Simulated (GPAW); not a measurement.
# F K-edge XANES of KCrF3 (P4/mmm)

How does the F K edge of KCrF3 (P4/mmm) move when the bonds are compressed or stretched?

Method: X-ray absorption from dipole matrix elements to empty bands, plane-wave PAW LDA, in GPAW 26.7.0.

## Step 1: The starting structure

The structure is tetragonal, space group P4/mmm (No. 123). Conventional cell: a = 4.094 Å, b = 4.094 Å, c = 4.601 Å, α = 90.00°, β = 90.00°, γ = 90.00°. Cr has 6 F at 2.05 to 2.30 Å nearest. Nearest to K lie 12 F at 2.89 to 3.08 Å. Nearest to F lie 2 Cr at 2.05 Å and 4 K at 3.08 Å. Nearest to F lie 2 Cr at 2.30 Å and 4 K at 2.89 Å. Farther neighbours and most contacts between anions are not listed.

Coordinates:

```xyz
5
Lattice="4.0936 0.0000 0.0000 0.0000 4.0936 0.0000 0.0000 0.0000 4.6006" Properties=species:S:1:pos:R:3 pbc="T T T"
Cr    0.0000    0.0000    0.0000
K     2.0468    2.0468    2.3003
F     2.0468    0.0000    0.0000
F     0.0000    2.0468    0.0000
F     0.0000    0.0000    2.3003
```

## Step 2: The field without a hole

The ground state comes first: it tells whether the system has a gap, which decides how the excited electron is treated.

Contents of scf.py:

```python
import numpy as np
from ase import Atoms
from ase.parallel import parprint, paropen
from gpaw import GPAW, PW, FermiDirac, Mixer, MixerDif, setup_paths
from gpaw.test import gen
setup_paths.insert(0, '.')
gen('F', name='nch1s', xcname='LDA', corehole=(1, 0, 0), write_xml=True)
from gpaw.mpi import world
world.barrier()

atoms = Atoms('CrKF3',
    cell=[[4.09361, 0, 0],
     [0, 4.09361, 0],
     [0, 0, 4.600637]],
    scaled_positions=[[0, 0, 0],
     [0.5, 0.5, 0.5],
     [0.5, 0, 0],
     [0, 0.5, 0],
     [0, 0, 0.5]],
    magmoms=[3.0, 0.0, 0.0, 0.0, 0.0],
    pbc=True)
atoms.calc = calc = GPAW(legacy_gpaw=True, mode=PW(500), xc='LDA', setups={2: 'nch1s'},
    kpts={'size': (5, 5, 5), 'gamma': True}, occupations=FermiDirac(0.05),
    charge=0, mixer=MixerDif(0.05, 8, 50), maxiter=150,
    convergence={'density': 0.0001}, txt='scf.txt')
energy = atoms.get_potential_energy() + calc.get_reference_energy()
ef = calc.get_fermi_level()
out = dict(energy=energy, fermi=ef, forces=atoms.get_forces().tolist(), magmoms=atoms.get_magnetic_moments().tolist())
parprint(f'all-electron energy {energy:.4f} eV, Fermi level {ef:.4f} eV')
ev = np.array([[calc.get_eigenvalues(k, s) for k in range(len(calc.get_ibz_k_points()))] for s in range(calc.get_number_of_spins())])
out['homo'], out['lumo'], out['counts'] = ev[ev < ef].max(), ev[ev > ef].min(), sorted(set((ev < ef).sum((0, 2)).tolist()))
out['filled'] = (ev[:, 0] < ef).sum(1).tolist()
import json
with paropen('out.json', 'w') as f:
    json.dump(out, f)
```

On the command line:

```
$ OMP_NUM_THREADS=1 mpirun -n 2 gpaw python scf.py
```

Numbers of over 12 decimals in the logs are rounded to 6 here.

Output:

```text
Input parameters:
  convergence: {density: 0.0001}
  kpts: {gamma: True,
         size: (5, 5, 5)}
  maxiter: 150
  mixer: {backend: pulay,
          beta: 0.05,
          method: difference,
          nmaxold: 8,
          weight: 50}
  mode: {ecut: 500.0,
         name: pw}
  occupations: {fixmagmom: False,
                name: fermi-dirac,
                width: 0.05}
  setups: {2: nch1s}

Initialize ...

[... PAW data sets ...]

Reference energy: -52964.229720  # eV

Spin-polarized calculation.
Initial magnetic moment: 3.000000

[... convergence settings ...]
Symmetries present (total): 8
  [... symmetry matrices ...]

125 k-points: 5 x 5 x 5 Monkhorst-Pack grid
27 k-points in the irreducible part of the Brillouin zone
       k-points in crystal coordinates                weights
   0:     0.00000000    0.00000000    0.00000000          1/125
   1:     0.00000000    0.00000000    0.20000000          2/125
   2:     0.00000000    0.00000000    0.40000000          2/125
   3:     0.00000000    0.20000000    0.00000000          2/125
   4:     0.00000000    0.20000000    0.20000000          4/125
   5:     0.00000000    0.20000000    0.40000000          4/125
   6:     0.00000000    0.40000000    0.00000000          2/125
   7:     0.00000000    0.40000000    0.20000000          4/125
   8:     0.00000000    0.40000000    0.40000000          4/125
   9:     0.20000000    0.00000000    0.00000000          2/125
          ...
  26:     0.40000000    0.40000000    0.40000000          8/125

Wave functions: Plane wave expansion
  Cutoff energy: 500.000 eV
  Number of coefficients (min, max): 1942, 1981
  Pulay-stress correction: 0.000000 eV/Ang^3 (de/decut=0.000000)
  Using FFTW library
  Wavefunction extrapolation:
    Improved wavefunction reuse through dual PAW basis

Occupation numbers: Fermi-Dirac:
  width: 0.0500  # eV

Eigensolver
   Davidson(niter=2)

Densities:
  Coarse grid: 24*24*24 grid
  Fine grid: 48*48*48 grid
  Total Charge: 0.000000

Density mixing:
  Method: difference
  Backend: pulay
  Linear mixing parameter: 0.05
  old densities: 8
  Width of damping distribution: 1.1
  Damping of long wavelength oscillations: 50

[... Hamiltonian set-up ...]
Number of atoms: 5
Number of atomic orbitals: 26
Number of bands in calculation: 26
Number of valence electrons: 36
Bands to converge: occupied

... initialized

Initializing position-dependent things.

Density initialized from atomic densities
Creating initial wave functions:
  26 bands from LCAO basis set

Positions:
   0 Cr     0.000000    0.000000    0.000000    ( 0.0000,  0.0000,  3.0000)
   1 K      2.046805    2.046805    2.300318    ( 0.0000,  0.0000,  0.0000)
   2 F      2.046805    0.000000    0.000000    ( 0.0000,  0.0000,  0.0000)
   3 F      0.000000    2.046805    0.000000    ( 0.0000,  0.0000,  0.0000)
   4 F      0.000000    0.000000    2.300318    ( 0.0000,  0.0000,  0.0000)

Unit cell:
           periodic     x           y           z      points  spacing
  1. axis:    yes    4.093610    0.000000    0.000000    24     0.1706
  2. axis:    yes    0.000000    4.093610    0.000000    24     0.1706
  3. axis:    yes    0.000000    0.000000    4.600637    24     0.1917

  Lengths:   4.093610   4.093610   4.600637
  Angles:   90.000000  90.000000  90.000000

Effective grid spacing dv^(1/3) = 0.1773

iter:   1   -30.844476                   +2.9941
iter:   2   -31.265158   -1.17  -1.26    +3.6982
iter:   3   -30.420422   -1.09  -1.28    +4.0021
iter:   4   -30.313245   -1.73  -1.46    +3.9986
iter:   5   -30.345036   -1.45  -1.54    +4.0012
iter:   6   -30.378591   -1.26  -1.88    +3.9993
iter:   7   -30.237792   -1.91  -1.91    +4.0072
iter:   8   -30.238373   -1.93  -2.04    +3.9973
iter:   9   -30.238037c  -3.53  -2.68    +3.9997
iter:  10   -30.238511c  -3.68  -2.78    +3.9999
iter:  11   -30.238252c  -3.29  -2.81    +4.0000
iter:  12   -30.236693c  -4.15  -2.93    +4.0000
iter:  13   -30.236547c  -4.31  -3.24    +4.0000
iter:  14   -30.236530c  -4.98  -3.45    +4.0000
iter:  15   -30.236481c  -4.75  -3.68    +4.0000
iter:  16   -30.236479c  -5.61  -3.86    +4.0000
iter:  17   -30.236476c  -5.82  -3.90    +4.0000
iter:  18   -30.236488c  -5.89  -4.03c   +4.0000
iter:  19   -30.236484c  -6.08  -4.22c   +4.0000
iter:  20   -30.236502c  -5.80  -4.12c   +4.0000
iter:  21   -30.236520c  -6.32  -4.26c   +4.0000
iter:  22   -30.236501c  -6.06  -4.16c   +4.0000
iter:  23   -30.236507c  -6.18  -4.32c   +4.0000
iter:  24   -30.236504c  -6.77  -4.31c   +4.0000
iter:  25   -30.236509c  -7.19  -4.83c   +4.0000
iter:  26   -30.236507c  -7.61c -5.12c   +4.0000

Converged after 26 iterations.

Dipole moment: (0.000000, 0.000000, 0.000000) |e|*Ang

Total magnetic moment: (0.000000, 0.000000, 4.000000)
Local magnetic moments:
   0 Cr ( 0.000000,  0.000000,  3.488264)
   1 K  ( 0.000000,  0.000000,  0.000851)
   2 F  ( 0.000000,  0.000000,  0.020467)
   3 F  ( 0.000000,  0.000000,  0.020467)
   4 F  ( 0.000000,  0.000000,  0.015746)

Energy contributions relative to reference atoms: (reference = -52964.229720)

Kinetic:        +10.003690
Potential:      -13.946486
External:        +0.000000
XC:             -26.370808
Entropy (-ST):   -0.012786
Local:           +0.083491
SIC:             +0.000000
--------------------------
Free energy:    -30.242900
Extrapolated:   -30.236507

Spin contamination: 0.026550 electrons
Showing only first 2 kpts
                      Up                     Down
 Kpt  Band  Eigenvalues  Occupancy  Eigenvalues  Occupancy
  0    16      2.66146    1.00000      5.36598    0.00000
  0    17      2.77503    1.00000      5.81305    0.00000
  0    18      2.77503    1.00000      5.88677    0.00000
  0    19      3.40671    1.00000      5.88677    0.00000

  1    16      2.66607    1.00000      5.82691    0.00000
  1    17      2.89023    1.00000      5.95793    0.00000
  1    18      2.89023    1.00000      6.00984    0.00000
  1    19      3.73769    1.00000      6.00984    0.00000

Fermi level: 4.47453

No gap
No difference between direct/indirect transitions

Forces in eV/Ang:
  0 Cr   -0.00000    0.00000    0.00000
  1 K     0.00000    0.00000    0.00000
  2 F    -0.00000    0.00000    0.00000
  3 F     0.00000    0.00000    0.00000
  4 F     0.00000    0.00000    0.00000
Scalar-relativistic atomic LDA calculation for F (Fluorine, Z=9)
Core hole in 1s state (1s occupation: 2.0)
300 radial gridpoints.
|------------------------------------------------|
|------------------------------------------------|
[... the atom generator's iteration count ...]

Energy contributions:
-------------------------
Kinetic:      +98.924702
XC:            -9.628727
Potential:   -188.480882
-------------------------
Total:        -99.184907

state      eigenvalue         ekin         rmax
-----------------------------------------------
1s^2.0 :   -24.213779    36.855229        0.115
2s^2.0 :    -1.089490     4.159703        0.767
2p^5.0 :    -0.415007     3.378968        0.703
-----------------------------------------------
(units: Bohr and Hartree)

Generating PAW setup
Kinetic energy of the core from tauc = 73.784289
Cutoffs:
rc(s)=1.200
rc(p)=1.200
rc(d)=1.200
rc(vbar)=1.080
rc(comp)=1.200
rc(nct)=1.200

Kinetic energy of the core states: 73.710458
Charge: 0.0
Core electrons: 2.0
Valence electrons: 7.0
Pseudo-core charge: 0.000387
Shape function alpha=6.944
Pseudo-electron charge 6.013308
state    eigenvalue         norm
--------------------------------
2s(2) :    -1.089490     1.062936
*s    :    -0.089490
2p(5) :    -0.415007     0.777410
*p    :     0.584993
*d    :     0.000000
--------------------------------

Diagonalizing with gridspacing h=0.050

state   all-electron     PAW
-------------------------------
2s:      -1.089490    -1.091166
2p:      -0.415007    -0.417133
*d:                    0.051257
*f:                    0.077758
-------------------------------
all-electron energy -52994.4662 eV, Fermi level 4.4745 eV
```

Elapsed: 40 s, on 2 MPI ranks of Arm Neoverse V2, shared host; peak memory 0.25 GiB.

The mesh shows no gap, so the system is treated as a metal and the core electron is put at the Fermi level (neutral cell).

Site moments (μB): 3.49, 0.00, 0.02, 0.02, 0.02.

## Step 3: Supercell without a hole, the energy reference

The photon energy needs a difference of total energies, so the cell and mesh of the coming hole run are first run without a hole.

Edit scf.py of step 2 so:

```diff
@@ -10,15 +10,20 @@
 
-atoms = Atoms('CrKF3',
-    cell=[[4.09361, 0, 0],
-     [0, 4.09361, 0],
-     [0, 0, 4.600637]],
+atoms = Atoms('Cr2K2F6',
+    cell=[[-4.09361, 4.09361, 0],
+     [-4.09361, -4.09361, 0],
+     [4.09361, 0, 4.600637]],
     scaled_positions=[[0, 0, 0],
-     [0.5, 0.5, 0.5],
-     [0.5, 0, 0],
-     [0, 0.5, 0],
-     [0, 0, 0.5]],
-    magmoms=[3.0, 0.0, 0.0, 0.0, 0.0],
+     [0.5, 0.5, 0],
+     [0.25, 0.75, 0.5],
+     [0.75, 0.25, 0.5],
+     [0.75, 0.75, 0],
+     [0.25, 0.25, 0],
+     [0.25, 0.75, 0],
+     [0.75, 0.25, 0],
+     [0.25, 0.25, 0.5],
+     [0.75, 0.75, 0.5]],
+    magmoms=[3.0, 3.0, 0.0, 0.0, 0.0, 0.0, 0.0, 0.0, 0.0, 0.0],
     pbc=True)
-atoms.calc = calc = GPAW(legacy_gpaw=True, mode=PW(500), xc='LDA', setups={2: 'nch1s'},
-    kpts={'size': (5, 5, 5), 'gamma': True}, occupations=FermiDirac(0.05),
+atoms.calc = calc = GPAW(legacy_gpaw=True, mode=PW(500), xc='LDA', setups={4: 'nch1s'},
+    kpts={'size': (4, 4, 4), 'gamma': True}, occupations=FermiDirac(0.1),
     charge=0, mixer=MixerDif(0.05, 8, 50), maxiter=150,
```

Output:

```text
Input parameters:
  convergence: {density: 0.0001}
  kpts: {gamma: True,
         size: (4, 4, 4)}
  maxiter: 150
  mixer: {backend: pulay,
          beta: 0.05,
          method: difference,
          nmaxold: 8,
          weight: 50}
  mode: {ecut: 500.0,
         name: pw}
  occupations: {fixmagmom: False,
                name: fermi-dirac,
                width: 0.1}
  setups: {4: nch1s}

Initialize ...

[...]
<dir> UserWarning: Initial realspace grid (30,30,32) inconsistent with symmetries.
  warnings.warn(
<dir> UserWarning: Using symmetrized grid: (32,32,32).

  warnings.warn('Using symmetrized grid: ({},{},{}).\n'.format(*N_c))
<dir> UserWarning: Initial realspace grid (30,30,32) inconsistent with symmetries.
  warnings.warn(
<dir> UserWarning: Using symmetrized grid: (32,32,32).

  warnings.warn('Using symmetrized grid: ({},{},{}).\n'.format(*N_c))
all-electron energy -105988.9481 eV, Fermi level 4.4025 eV
[key lines of the parts left out:]
Converged after 37 iterations.
Dipole moment: (-0.000002, -0.000000, -0.000000) |e|*Ang
Free energy:    -60.521820
Fermi level: 4.40248
```

The job ended after 2.4 min (2 MPI ranks; peak memory 0.38 GiB; 4.9 min of CPU time).

Reference energy: -105988.948 eV with the cores included.

(Part 1 of 3 ends here.)

[Banner, clock and machine lines of the logs are left out without a mark of their own.]

[Logs are printed without paths, hosts, clocks, repeated set-up lines and the standing remarks that a program may print on its own settings, such as how far it seeks lower states.]

[Hosts, paths, dates, database ids (printed as entryN), source tags and the programs' standing remarks are cut or masked in the printed files.]

[Lists of maxima count a maximum above −3 eV only where it reaches 4 % of the highest in the window and stands out from its surroundings by 2 % of it (1.5 % where it reaches 55 %); shoulders and weaker maxima are passed over, and of the rest the first, up to two pre-edge ones and the few strongest are named.]
